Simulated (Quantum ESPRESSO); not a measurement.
# MnAu4: energy over the lowest against total spin moment, fitted and tested on a withheld row

System: MnAu4, 1 Mn and 4 Au in the cell, space group I4/m. Cell as run: a = 5.033, b = 5.033, c = 5.033 Å, angles 99.1, 99.1, 133.1°, 5 atoms. From the study “MnAu4: energy against a fixed spin moment”.

Method: PBEsol; plane waves with GBRV 1.5 PBEsol potentials (Quantum ESPRESSO 7.5). Settings shared by all rows: cutoff 544.23 eV, 8×8×8 k-mesh, fermi-dirac occupations, smearing width 0.1 eV. The cell holds one seeded atom, so opposed orders, which may lie lower, cannot form in it.

The table, with one value held back:

```
total spin moment (μB a cell)  energy over the lowest (meV a cell)
                            0                                 2054
                        0.562                                 1986
                        1.685                                 1391
                        2.246                                  969
                        2.808                                  533
                        3.369                                    ?
                        3.931                                   15
                       4.1596                                    0
                        4.492                                   33
                        5.054                                  232
                        5.615                                  590
```

**Question.** What energy over the lowest should the row at total spin moment = 3.369 μB a cell hold? Fit a suitable law to the other rows.

**Law.** Time reversal makes the energy at fixed moment even in the moment, so it is expanded as a Landau series in M². In symbols, E = c0 + c2 M² + c4 M⁴ + c6 M⁶, with energy over the lowest in meV a cell.

**Fit.** Least squares on 10 rows gives c0 = 2065.37, c2 = -269.99, c4 = 10.672 and c6 = -0.11393.

```
total spin moment (μB a cell)  computed     fit  computed − fit
                            0      2054  2065.4           -11.4
                        0.562      1986  1981.2             4.8
                        1.685      1391  1382.2             8.8
                        2.246       969   960.3             8.7
                        2.808       533   544.2           -11.2
                        3.931        15    21.2            -6.2
                       4.1596         0    -1.3             1.3
                        4.492        33    26.6             6.4
                        5.054       232   233.2            -1.2
                        5.615       590   590.8            -0.8
```

The fit has a minimum at M = 4.2 μB a cell. Its quadratic term is negative, which makes M = 0 a maximum of the fitted curve.

**Prediction.** At total spin moment = 3.369 μB a cell the law predicts 209.2 meV a cell. The computed value is 187 meV a cell, 22.2 below the prediction. The row lies between fitted rows, so this is an interpolation. The miss is 3.1 times the rms residual of the fit, 7.2.

So the prediction fails: the law follows the fitted rows but not this one.

Wall times in the study that this comes from, which may hold more runs than are used here (Quantum ESPRESSO's pw.x, PBEsol, spin-polarised, MnAu4, 5 atoms, k-mesh 8×8×8, cutoff 544.2 eV), all on 4 MPI ranks of Arm Neoverse V1, shared host:

| run | runs | wall time |
| --- | --- | --- |
| SCF | 11 | 1.9 to 6.2 min each |
| SCF (stopped at its time limit) | 1 | 9.6 min |

[Logs and program files are shortened in this print: banners, set-up blocks, solver, clock and traceback lines can be left out without a mark of their own.]

[Logs are printed without paths, hosts, clocks, repeated set-up lines and the standing remarks that a program may print on its own settings, such as how far it seeks lower states.]

[Hosts, paths, dates, database ids (printed as entryN), source tags and the programs' standing remarks are cut or masked in the printed files.]

[Where a cell is said to come from a database of computed structures, the database is the Materials Project.]
